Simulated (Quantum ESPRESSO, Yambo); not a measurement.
# Gap slopes of CdWO4 (P2/c) from G0W0 (hydrostatic strain), part 2 of 2

Aim: the gap of CdWO4 (P2/c) under hydrostatic strain, by LDA and G0W0.

Quantum ESPRESSO 7.5 and Yambo 5.3.0; LDA and many-body steps on it, plane waves. Known limits of the many-body steps: not at the basis limit; d shell near the gap, gap tends to lie low; no spin-orbit coupling; coarse k mesh.

So far. Step 6 (G0W0, strain -1 %): The gap on the mesh goes from 3.11 eV to 4.96 eV, a correction of +1.85 eV.

## 7. G0W0, strain +1 %

Level of this step: G0W0 on LDA, plane waves, norm-conserving pseudopotentials (Yambo).

The cell differs from the one that the last finished run ended in (a 4.990 → 5.090 Å, b 5.811 → 5.929 Å, c 5.033 → 5.135 Å).

gw3.in

```
HF_and_locXC
gw0
dyson
ppa
em1d
rim_cut
RandQpts= 1000000
RandGvec= 1 RL
EXXRLvcs= 94 Ry
VXCRLvcs= 376 Ry
Chimod= "HARTREE"
% BndsRnXp
 1 | 216 |
%
NGsBlkXp= 387 RL
% LongDrXp
 1 | 1 | 1 |
%
% GbndRnge
 1 | 216 |
%
DysSolver= "n"
ExtendOut
PPAPntXp= 27.21138 eV
% QPkrange
 3 | 3 | 57 | 60 |
 1 | 1 | 57 | 60 |
%
```

Run with:

```sh
> OMP_NUM_THREADS=2 mpirun -n 4 yambo -F gw3.in -J gw3 -C gw3 > gw3.log
```

What it wrote:

```text
 Yambo, version 5.3.0

 [02] CORE Variables Setup
 =========================

  [... cell, symmetries and grids as in the set-up ...]

  [02.05] Energies & Occupations
  ==============================

  [X] === General ===
  [X] Electronic Temperature                        :  0.000000  0.000000 [eV K]
  [X] Bosonic    Temperature                        :  0.000000  0.000000 [eV K]
  [X] Finite Temperature mode                       : no
  [X] El. density                                   :  0.74877E+24 [cm-3]
[...]
Sx RL components                                 :  16061

   QP @ state[ 1 ] K range                          :  1  1
   QP @ state[ 1 ] b range                          :   57   60
   QP @ state[ 2 ] K range                          :  3  3
   QP @ state[ 2 ] b range                          :   57   60
   GF energies kind                                 : Slater exchange(X)+Perdew & Wang(C)
   GF WF`s kind                                     : Slater exchange(X)+Perdew & Wang(C)
   Xs energies kind                                 : Slater exchange(X)+Perdew & Wang(C)
   Xs WF`s kind                                     : Slater exchange(X)+Perdew & Wang(C)

 [11] Game Over & Game summary
```

Hardware: 4 MPI ranks of AMD EPYC 7R43, shared host.

Numbers from this step:

```
G0W0 gap on the points computed              : 4.647 eV
starting gap on the mesh                     : 2.885 eV
k of the valence top                         : 0, -0.5, 0
k of the conduction bottom                   : 0, -0.5, 0
least direct G0W0 gap on the computed points : 4.647 eV
```

The gap on the mesh goes from 2.89 eV to 4.65 eV, a correction of +1.76 eV.

Again on this cell's own states.

## 8. G0W0, strain -2 %

The cell differs from the one that the last finished run ended in (a 5.090 → 4.939 Å, b 5.929 → 5.753 Å, c 5.135 → 4.982 Å).

gw4.in is the same as gw3.in of step 7.

Run with:

```sh
> OMP_NUM_THREADS=2 mpirun -n 4 yambo -F gw4.in -J gw4 -C gw4 > gw4.log
```

What it wrote:

```text
 Yambo, version 5.3.0

 [02] CORE Variables Setup
 =========================

  [... cell, symmetries and grids as in the set-up ...]

  [02.05] Energies & Occupations
  ==============================

  [X] === General ===
  [X] Electronic Temperature                        :  0.000000  0.000000 [eV K]
  [X] Bosonic    Temperature                        :  0.000000  0.000000 [eV K]
  [X] Finite Temperature mode                       : no
  [X] El. density                                   :  0.81966E+24 [cm-3]
[...]
Sx RL components                                 :  14741

   QP @ state[ 1 ] K range                          :  1  1
   QP @ state[ 1 ] b range                          :   57   60
   QP @ state[ 2 ] K range                          :  3  3
   QP @ state[ 2 ] b range                          :   57   60
   GF energies kind                                 : Slater exchange(X)+Perdew & Wang(C)
   GF WF`s kind                                     : Slater exchange(X)+Perdew & Wang(C)
   Xs energies kind                                 : Slater exchange(X)+Perdew & Wang(C)
   Xs WF`s kind                                     : Slater exchange(X)+Perdew & Wang(C)

 [11] Game Over & Game summary
```

Numbers from this step:

| Item | Value |
| --- | --- |
| G0W0 gap on the points computed | 5.105 eV |
| starting gap on the mesh | 3.220 eV |
| k of the valence top | 0, -0.5, 0 |
| k of the conduction bottom | 0, -0.5, 0 |
| least direct G0W0 gap on the computed points | 5.105 eV |

The gap on the mesh goes from 3.22 eV to 5.10 eV, a correction of +1.88 eV.

Again on this cell's own states.

## 9. G0W0, strain +2 %

The cell differs from the one that the last finished run ended in (a 4.939 → 5.141 Å, b 5.753 → 5.988 Å, c 4.982 → 5.186 Å).

gw5.in is the same as gw4.in of step 8.

Run with:

```sh
> OMP_NUM_THREADS=2 mpirun -n 4 yambo -F gw5.in -J gw5 -C gw5 > gw5.log
```

What it wrote:

```text
 Yambo, version 5.3.0

 [02] CORE Variables Setup
 =========================

  [... cell, symmetries and grids as in the set-up ...]

  [02.05] Energies & Occupations
  ==============================

  [X] === General ===
  [X] Electronic Temperature                        :  0.000000  0.000000 [eV K]
  [X] Bosonic    Temperature                        :  0.000000  0.000000 [eV K]
  [X] Finite Temperature mode                       : no
  [X] El. density                                   :  0.72696E+24 [cm-3]
[...]
Sx RL components                                 :  16535

   QP @ state[ 1 ] K range                          :  1  1
   QP @ state[ 1 ] b range                          :   57   60
   QP @ state[ 2 ] K range                          :  3  3
   QP @ state[ 2 ] b range                          :   57   60
   GF energies kind                                 : Slater exchange(X)+Perdew & Wang(C)
   GF WF`s kind                                     : Slater exchange(X)+Perdew & Wang(C)
   Xs energies kind                                 : Slater exchange(X)+Perdew & Wang(C)
   Xs WF`s kind                                     : Slater exchange(X)+Perdew & Wang(C)

 [11] Game Over & Game summary
```

Numbers from this step:

```
G0W0 gap on the points computed              : 4.491 eV
starting gap on the mesh                     : 2.772 eV
k of the valence top                         : 0, -0.5, 0
k of the conduction bottom                   : 0, -0.5, 0
least direct G0W0 gap on the computed points : 4.491 eV
```

The gap on the mesh goes from 2.77 eV to 4.49 eV, a correction of +1.72 eV.

Again on this cell's own states.

## 10. The series

One mesh (4×2×2), Godby-Needs plasmon pole, 216 bands in every cell; hydrostatic strain per length. Fractional positions are the same in all cells, though this structure has free coordinates, so these are clamped-ion slopes.

```tsv
strain (%)	LDA gap (eV)	G0W0 gap (eV)	least direct G0W0 gap (eV)	G0W0 edges
-2	3.220	5.105	5.105	(0.000, -0.500, 0.000) to (0.000, -0.500, 0.000)
-1	3.109	4.955	4.955	(0.000, -0.500, 0.000) to (0.000, -0.500, 0.000)
+0	2.998	4.802	4.802	(0.000, -0.500, 0.000) to (0.000, -0.500, 0.000)
+1	2.885	4.647	4.647	(0.000, -0.500, 0.000) to (0.000, -0.500, 0.000)
+2	2.772	4.491	4.491	(0.000, -0.500, 0.000) to (0.000, -0.500, 0.000)
```

## 11. Outcome

```
slope under compression      : −111 (LDA) and −151 (G0W0) meV per %
slope under tension          : −113 (LDA) and −156 (G0W0) meV per %
ions                         : clamped: fractional positions held
GW settings, unstrained cell : 4×2×2 mesh, 216 bands
known limits                 : not at the basis limit; d shell near the gap, gap tends to lie low; no spin-orbit coupling; coarse k mesh
```

On the side of compression the slopes of gap against strain are −111 (LDA) and −151 (G0W0) meV per %. On the side of tension the slopes of gap against strain are −113 (LDA) and −156 (G0W0) meV per %. One line through all points gives volume deformation potentials of -3.73 eV (LDA) and -5.12 eV (G0W0). Gaps are read on the mesh, so a valley between its points is missed. Bands and cutoff are finite, so the gap is not at the basis limit. The miss can reach some tenths of an eV and take either sign; the mesh is an error of its own. In the G0W0 run levels were corrected at 2 k points alone, so a gap called «on the mesh» is the least over those, and an edge elsewhere would be missed. The 4×2×2 mesh is coarse for this cell, which bears on the long-range parts of exchange and screening. A d shell, filled or nearly so, lies near the gap. One-shot GW converges very slowly in bands there, not always from below, and on a semilocal start the gap tends to come out low; starts rich in exact exchange can overshoot instead. The many-body steps are scalar-relativistic: spin-orbit coupling is not in them.

[Paths, hosts, dates, memory and timing lines, banners, echoed tables and standing remarks are left out of the program output.]

[Logs are printed without paths, hosts, clocks, repeated set-up lines and the standing remarks that a program may print on its own settings, such as how far it seeks lower states.]

[Runs of the session that timed out or met a known fault of the program may be left out.]

[Hosts, paths, dates, database ids (printed as entryN), source tags and the programs' standing remarks are cut or masked in the printed files.]
